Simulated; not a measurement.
**Phonon-limited resistivity of SnSb (R-3m)**

The plan: relax SnSb (R-3m), check its phonons, and, if the lattice is stable, compute its Eliashberg function and ρ(T).

Main program and level: unnamed code; DFT PBEsol, scalar-relativistic, plane waves, PAW; PAW set soft_1.

**What experiment says.**

“Supercondutivity in SnSb with natural superlattice structure” (2018, arxiv:1808.08500) reports for SnSb, by specific heat at 500 Oe, fit below 3 K (polycrystalline ingot, annealed and quenched): Sommerfeld coefficient γ (normal-state electronic specific heat coefficient, per formula unit) 2.29 mJ/(mol K²).

Most raw output is cut from this account.

In doubt: the program doubts the meshes or the phonons of the coupling sums (steps 4, 5, 6, 7), which bears on λ, Tc and transport values.

## Step 1: The structure

The structure is trigonal, space group R-3m (No. 166). Conventional cell: a = 4.307 Å, b = 4.307 Å, c = 10.721 Å, α = 90.00°, β = 90.00°, γ = 120.00°. Nearest to Sn lie 6 Sb at 3.06 Å. Nearest to Sb lie 6 Sn at 3.06 Å. Farther neighbours are not listed.

## Step 2: Relaxation

The structure is brought to rest under this functional.

The input, input.yaml:

```yaml
crystal:
  lattice:
    - [2.1534146819, 1.2432745463, 3.5737473948]
    - [-2.1534146819, 1.2432745463, 3.5737473948]
    - [0.0, -2.4865490925, 3.5737473948]
  atoms:
    - { symbol: Sn, position: [0.0, 0.0, 0.0] }
    - { symbol: Sb, position: [0.5, 0.5, 0.5] }
kpoints:
  mp_grid: { grid: [9, 9, 9] }
hamiltonian:
  xc: pbesol
  pseudopotentials: { kind: paw, paw: { folder: soft_1 }, xc_functional: pbe }
scf:
  occupations: { method: gaussian, width: 0.1 }
output:
  forces: true
  stress: true
  eigenvalues: true
relax:
  adjacent_minimum: "off"
  f_tol: 0.005
  max_steps: 80
  cell: { stress_tol: 0.05 }
```

Launch:

```
> dft run input.yaml --threads 16 --pin off --max-ram 92160MiB --backend cuda --events-out ev --progress --plain --runs-dir out --max-vram 78GiB
```

Wall time 4.5 s (1 × NVIDIA GB200 with 16 threads of Arm Neoverse V2, shared host); peak memory 1 GiB.

Relaxation path:

| step | energy less that of the first step (eV) | largest force component (eV/Å) | pressure (GPa) | volume (Å³) |
| --- | --- | --- | --- | --- |
| 1 | 0.0000 | 0.0000 | -0.99 | 57.41 |
| 2 | -0.0024 | 0.0000 | 0.60 | 55.81 |
| 3 | -0.0035 | 0.0000 | -0.01 | 56.40 |
| 4 | -0.0035 | 0.0000 | -0.01 | 56.40 |
| 5 | -0.0036 | 0.0000 | 0.00 | 56.39 |
| 6 | -0.0036 | 0.0000 | 0.00 | 56.39 |
| 7* | -0.0035 | 0.0000 | 0.00 | 56.39 |

Relaxation steps marked * repeat the geometry before them on a plane-wave basis chosen anew for their cell, so energy and pressure can jump there.

The run keeps the 12 symmetry operations that it works with, so distortions that break them were not tested.

| cell as run | before | after | change |
| --- | --- | --- | --- |
| a (Å) | 4.354 | 4.305 | -1.1 % |
| b (Å) | 4.354 | 4.305 | -1.1 % |
| c (Å) | 4.354 | 4.305 | -1.1 % |
| α (°) | 59.29 | 59.98 | +1.2 % |
| β (°) | 59.29 | 59.98 | +1.2 % |
| γ (°) | 59.29 | 59.98 | +1.2 % |
| volume (Å³/atom) | 28.70 | 28.20 | -1.8 % |

Final coordinates:

```xyz
2
Lattice="2.1519 1.2424 3.5156 -2.1519 1.2424 3.5156 0.0000 -2.4848 3.5156" Properties=species:S:1:pos:R:3 pbc="T T T"
Sn    0.0000    0.0000    0.0000
Sb    0.0000    0.0000    5.2733
```

This step gave:

```
pressure          : -2.43e-4 GPa
volume per atom   : 28.20 Å³/atom
metallic on mesh  : yes
gap on the k-mesh : 0 eV
```

The largest force is now zero by symmetry and the largest stress component 0.0029 GPa.

## Step 3: Tight relaxation

No force is left; the cell is relaxed once more with another smearing and tight thresholds.

input.yaml, the sections that differ from step 2:

```yaml
crystal:
  lattice:
    - [2.1518636939, 1.2423790829, 3.5155588882]
    - [-2.1518636939, 1.2423790829, 3.5155588882]
    - [0.0, -2.4847581658, 3.5155588882]
  atoms:
    - { symbol: Sn, position: [0.0, 0.0, 0.0] }
    - { symbol: Sb, position: [0.5, 0.5, 0.5] }
scf:
  occupations: { method: methfessel_paxton, width: 0.2 }
relax:
  adjacent_minimum: "off"
  f_tol: 0.001
  max_steps: 60
  cell: { stress_tol: 0.01 }
# kpoints, hamiltonian, output: as in step 2
```

Elapsed: 2.5 s, on 1 × NVIDIA GB200 with 16 threads; peak memory 1 GiB; 6.3 s of CPU time.

Little changed from the start: no atom moved by 0.005 Å and no cell edge by 0.1 %.

Numbers from this step:

```
pressure        : 0.008290 GPa
volume per atom : 28.19 Å³/atom
```

The largest force is now zero by symmetry and the largest stress component 0.0098 GPa, small enough for phonons.

## Step 4: Coupling and resistivity: q 3×3×3, k 6×6×6, scattering 12×12×12

Phonons, couplings and the Boltzmann equation in one run.

The input, input.yaml:

```yaml
crystal:
  lattice:
    - [2.1516887716, 1.2422780915, 3.514813429]
    - [-2.1516887716, 1.2422780915, 3.514813429]
    - [0.0, -2.484556183, 3.514813429]
  atoms:
    - { symbol: Sn, position: [0.0, 0.0, 0.0] }
    - { symbol: Sb, position: [0.5, 0.5, 0.5] }
kpoints:
  mp_grid: { grid: [6, 6, 6] }
hamiltonian:
  xc: pbesol
  pseudopotentials: { kind: paw, paw: { folder: soft_1 }, xc_functional: pbe }
scf:
  occupations: { method: methfessel_paxton, width: 0.2 }
output:
  eigenvalues: true
phonons:
  method: dfpt
  qmesh: [3, 3, 3]
  temperatures: { t_max: 1000, t_step: 50 }
  qpath:
    path:
      - [[0.0, 0.0, 0.0], [0.5, 0.5, 0.5]]
      - [[0.5, 0.0, 0.0], [0.0, 0.0, 0.0]]
    npoints: 6
  electrical_resistivity:
    mesh: [12, 12, 12]
    temperatures: [20.0, 50.0, 80.0, 100.0, 150.0, 200.0, 273.0, 300.0, 400.0, 500.0, 600.0, 800.0]
  superconductivity: { mesh: [12, 12, 12] }
```

Elapsed: 31 s, on 1 × NVIDIA GB200 with 16 threads; peak memory 2.9 GiB.

Numbers from this step:

| Item | Value |
| --- | --- |
| zero-point energy | 0.03293 eV/cell |
| share of imaginary modes in the plain interpolation between solved wavevectors | 0.0049 |
| highest frequency, solved or plainly interpolated | 127.9 cm⁻¹ |
| resistivity at 300 K | 11.02 μΩ cm, mean of the axes |
| coupling constant λ | 0.6791 |
| density of states at the Fermi level | 0.5199 states/eV a spin and cell |
| log mean phonon energy ħω_log | 10.22 meV |
| transport coupling constant λ_tr | 0.7111, 0.7111, 0.711 (xx, yy, zz) |
| Drude plasma energy | 8.567, 8.567, 8.58 eV (xx, yy, zz) |
| resistivity times mean free path | 9.288, 9.288, 9.228 × 10⁻¹⁶ Ω m² (xx, yy, zz) |
| second-moment phonon energy ħω₂ | 11.55 meV |
| coupling λ by branch | 0.0848, 0.098, 0.101, 0.165, 0.133, 0.0972 (branches by rank of frequency) |

The Eliashberg function α²F has structure finer than the step of the table below, so its rows give means over 0.5 meV, whole bins alone (the curve runs from 0.062 to 15.9 meV). Peaks (meV: height): α²F 13.52: 1.02, 14.76: 1.46; α²F tr 13.52: 1.18, 14.76: 1.81.

The Eliashberg function α²F by phonon energy; means over each step:

| phonon energy (meV) | α²F | α²F tr |
| --- | --- | --- |
| 1.0 | 1.1e-4 | 5.7e-5 |
| 1.5 | 5.4e-4 | 2.8e-4 |
| 2.0 | 0.00239 | 0.00130 |
| 2.5 | 0.00599 | 0.00337 |
| 3.0 | 0.0111 | 0.00764 |
| 3.5 | 0.0336 | 0.0262 |
| 4.0 | 0.0550 | 0.0428 |
| 4.5 | 0.0706 | 0.0561 |
| 5.0 | 0.103 | 0.0866 |
| 5.5 | 0.115 | 0.101 |
| 6.0 | 0.103 | 0.0879 |
| 6.5 | 0.102 | 0.0868 |
| 7.0 | 0.103 | 0.0873 |
| 7.5 | 0.102 | 0.0866 |
| 8.0 | 0.100 | 0.0857 |
| 8.5 | 0.0986 | 0.0853 |
| 9.0 | 0.0983 | 0.0866 |
| 9.5 | 0.100 | 0.0907 |
| 10.0 | 0.180 | 0.161 |
| 10.5 | 0.327 | 0.323 |
| 11.0 | 0.337 | 0.355 |
| 11.5 | 0.400 | 0.439 |
| 12.0 | 0.460 | 0.524 |
| 12.5 | 0.587 | 0.690 |
| 13.0 | 0.553 | 0.658 |
| 13.5 | 0.868 | 1.01 |
| 14.0 | 0.720 | 0.803 |
| 14.5 | 0.973 | 1.13 |
| 15.0 | 0.750 | 0.915 |
| 15.5 | 0.136 | 0.148 |

Resistivity, by row:

| T (K) | ρ_xx (μΩ cm) | ρ_yy | ρ_zz | ρ by Ziman's lowest order, mean | ρ by relaxation times, mean | within 2 % of the coarser mesh |
| --- | --- | --- | --- | --- | --- | --- |
| 20 | 0.06275 | 0.06275 | 0.06239 | 0.0942 | 0.06828 | no |
| 50 | 0.9638 | 0.9638 | 0.9604 | 1.116 | 0.9591 | no |
| 80 | 2.343 | 2.343 | 2.336 | 2.464 | 2.262 | no |
| 100 | 3.237 | 3.237 | 3.227 | 3.339 | 3.106 | no |
| 150 | 5.328 | 5.328 | 5.311 | 5.424 | 5.087 | no |
| 200 | 7.295 | 7.295 | 7.272 | 7.409 | 6.952 | no |
| 273 | 10.04 | 10.04 | 10.01 | 10.2 | 9.561 | no |
| 300 | 11.04 | 11.04 | 11 | 11.21 | 10.5 | no |
| 400 | 14.64 | 14.64 | 14.6 | 14.89 | 13.92 | no |
| 500 | 18.18 | 18.18 | 18.13 | 18.5 | 17.28 | no |
| 600 | 21.69 | 21.69 | 21.63 | 22.08 | 20.6 | no |
| 800 | 28.62 | 28.62 | 28.55 | 29.16 | 27.17 | no |

The run reports squared frequencies that differ by up to 27 % between the solve mesh and the fine mesh. The program warns of modes at or below zero frequency in the interpolation and leaves them out of its thermodynamic sums. By its own test the run is not converged in the mesh. λ = 0.679 and 11.0 μΩ cm at 300 K. The run's own test puts 50 % between its two finest meshes on the component of the resistivity at 300 K that moves most, so it is not converged.

## Step 5: Resistivity: q 3×3×3, k 9×9×9, scattering 12×12×12

The next rung changes the k mesh of the density and its response.

Edit input.yaml of step 4 so:

```diff
@@ -9,3 +9,3 @@
 kpoints:
-  mp_grid: { grid: [6, 6, 6] }
+  mp_grid: { grid: [9, 9, 9] }
 hamiltonian:
```

The mesh is denser.

Run time: 32 s. Hardware: 1 × NVIDIA GB200 with 16 threads; peak memory 2.9 GiB; 4.4 min of CPU time.

This step gave:

```yaml
zero_point_energy: 0.03135 eV/cell
share_of_imaginary_modes_in_the_plain_interpolation_between_solved_wavevectors: 0.0065
highest_frequency_solved_or_plainly_interpolated: 131 cm⁻¹
resistivity_at_300_k: 11.13 μΩ cm, mean of the axes
coupling_constant_lambda: 0.6866
density_of_states_at_the_fermi_level: 0.5232 states/eV a spin and cell
log_mean_phonon_energy_omega_log: 10.12 meV
transport_coupling_constant_lambda_tr: 0.7227, 0.7227, 0.7227 (xx, yy, zz)
drude_plasma_energy: 8.586, 8.586, 8.6 eV (xx, yy, zz)
resistivity_times_mean_free_path: 9.249, 9.249, 9.189 × 10⁻¹⁶ Ω m² (xx, yy, zz)
second_moment_phonon_energy_omega: 11.49 meV
coupling_lambda_by_branch: 0.0884, 0.098, 0.108, 0.163, 0.132, 0.098 (branches by rank of frequency)
```

The run reports squared frequencies that differ by up to 30 % between the solve mesh and the fine mesh. The program warns of modes at or below zero frequency in the interpolation and leaves them out of its thermodynamic sums. By its own test the run is not converged in the mesh. λ = 0.687 and 11.1 μΩ cm at 300 K, against 0.679 and 11.0 in the run with q 3×3×3, k 6×6×6, scattering 12×12×12 (+1.1 % and +1.0 %).

## Step 6: Coupling and resistivity: q 3×3×3, k 9×9×9, scattering 18×18×18

The next rung changes the scattering mesh, which samples the Fermi surface.

Edit input.yaml of step 5 so:

```diff
@@ -27,4 +27,4 @@
   electrical_resistivity:
-    mesh: [12, 12, 12]
+    mesh: [18, 18, 18]
     temperatures: [20.0, 50.0, 80.0, 100.0, 150.0, 200.0, 273.0, 300.0, 400.0, 500.0, 600.0, 800.0]
-  superconductivity: { mesh: [12, 12, 12] }
+  superconductivity: { mesh: [18, 18, 18] }
```

It took 73 s on 1 × NVIDIA GB200 with 16 threads; peak memory 3.1 GiB.

This step gave:

| Quantity | Value |
| --- | --- |
| resistivity at 300 K | 9.455 μΩ cm, mean of the axes |
| coupling constant λ | 0.5728 |
| density of states at the Fermi level | 0.4359 states/eV a spin and cell |
| log mean phonon energy ħω_log | 10.23 meV |
| transport coupling constant λ_tr | 0.6004, 0.6004, 0.6007 (xx, yy, zz) |
| Drude plasma energy | 8.75, 8.75, 8.769 eV (xx, yy, zz) |
| resistivity times mean free path | 9.325, 9.325, 9.251 × 10⁻¹⁶ Ω m² (xx, yy, zz) |
| second-moment phonon energy ħω₂ | 11.57 meV |
| coupling λ by branch | 0.0733, 0.0826, 0.0855, 0.132, 0.112, 0.0873 (branches by rank of frequency) |

The run reports squared frequencies that differ by up to 30 % between the solve mesh and the fine mesh. The program warns of modes at or below zero frequency in the interpolation and leaves them out of its thermodynamic sums. By its own test the run is not converged in the mesh. λ = 0.573 and 9.46 μΩ cm at 300 K, against 0.687 and 11.1 in the run with q 3×3×3, k 9×9×9, scattering 12×12×12 (-16.6 % and -15.0 %). The run's own test puts 26 % between its two finest meshes on the component of the resistivity at 300 K that moves most, more than that change. By the run's own test λ moves by 23 % between its two finest scattering meshes.

## Step 7: Electron–phonon run: q 3×3×3, k 15×15×15, scattering 24×24×24

The next rung changes the k mesh of the density and its response; the scattering mesh, which samples the Fermi surface.

Edit input.yaml of step 6 so:

```diff
@@ -9,3 +9,3 @@
 kpoints:
-  mp_grid: { grid: [9, 9, 9] }
+  mp_grid: { grid: [15, 15, 15] }
 hamiltonian:
@@ -27,4 +27,4 @@
   electrical_resistivity:
-    mesh: [18, 18, 18]
+    mesh: [24, 24, 24]
     temperatures: [20.0, 50.0, 80.0, 100.0, 150.0, 200.0, 273.0, 300.0, 400.0, 500.0, 600.0, 800.0]
-  superconductivity: { mesh: [18, 18, 18] }
+  superconductivity: { mesh: [24, 24, 24] }
```

Wall time 3.5 min (1 × NVIDIA GB200 with 16 threads); peak memory 7.9 GiB; 46 min of CPU time.

Numbers from this step:

```yaml
zero_point_energy: 0.03291 eV/cell
share_of_imaginary_modes_in_the_plain_interpolation_between_solved_wavevectors: 0.0035
highest_frequency_solved_or_plainly_interpolated: 130.3 cm⁻¹
resistivity_at_300_k: 9.531 μΩ cm, mean of the axes
coupling_constant_lambda: 0.6253
density_of_states_at_the_fermi_level: 0.4627 states/eV a spin and cell
log_mean_phonon_energy_omega_log: 10.11 meV
transport_coupling_constant_lambda_tr: 0.6566, 0.6566, 0.6568 (xx, yy, zz)
drude_plasma_energy: 8.886, 8.886, 8.892 eV (xx, yy, zz)
resistivity_times_mean_free_path: 9.029, 9.029, 9.009 × 10⁻¹⁶ Ω m² (xx, yy, zz)
second_moment_phonon_energy_omega: 11.47 meV
coupling_lambda_by_branch: 0.0799, 0.0883, 0.0956, 0.148, 0.122, 0.0912 (branches by rank of frequency)
```

The program warns of modes at or below zero frequency in the interpolation and leaves them out of its thermodynamic sums. By its own test the run is not converged in the mesh. λ = 0.625 and 9.53 μΩ cm at 300 K, against 0.573 and 9.46 in the run with q 3×3×3, k 9×9×9, scattering 18×18×18 (+9.2 % and +0.8 %). By the run's own test λ moves by 13 % between its two finest scattering meshes.

(Continued in part 2 of 2.)

[Logs are printed without paths, hosts, clocks, repeated set-up lines and the standing remarks that a program may print on its own settings, such as how far it seeks lower states.]

[Hosts, paths, dates, database ids (printed as entryN), source tags and the programs' standing remarks are cut or masked in the printed files.]
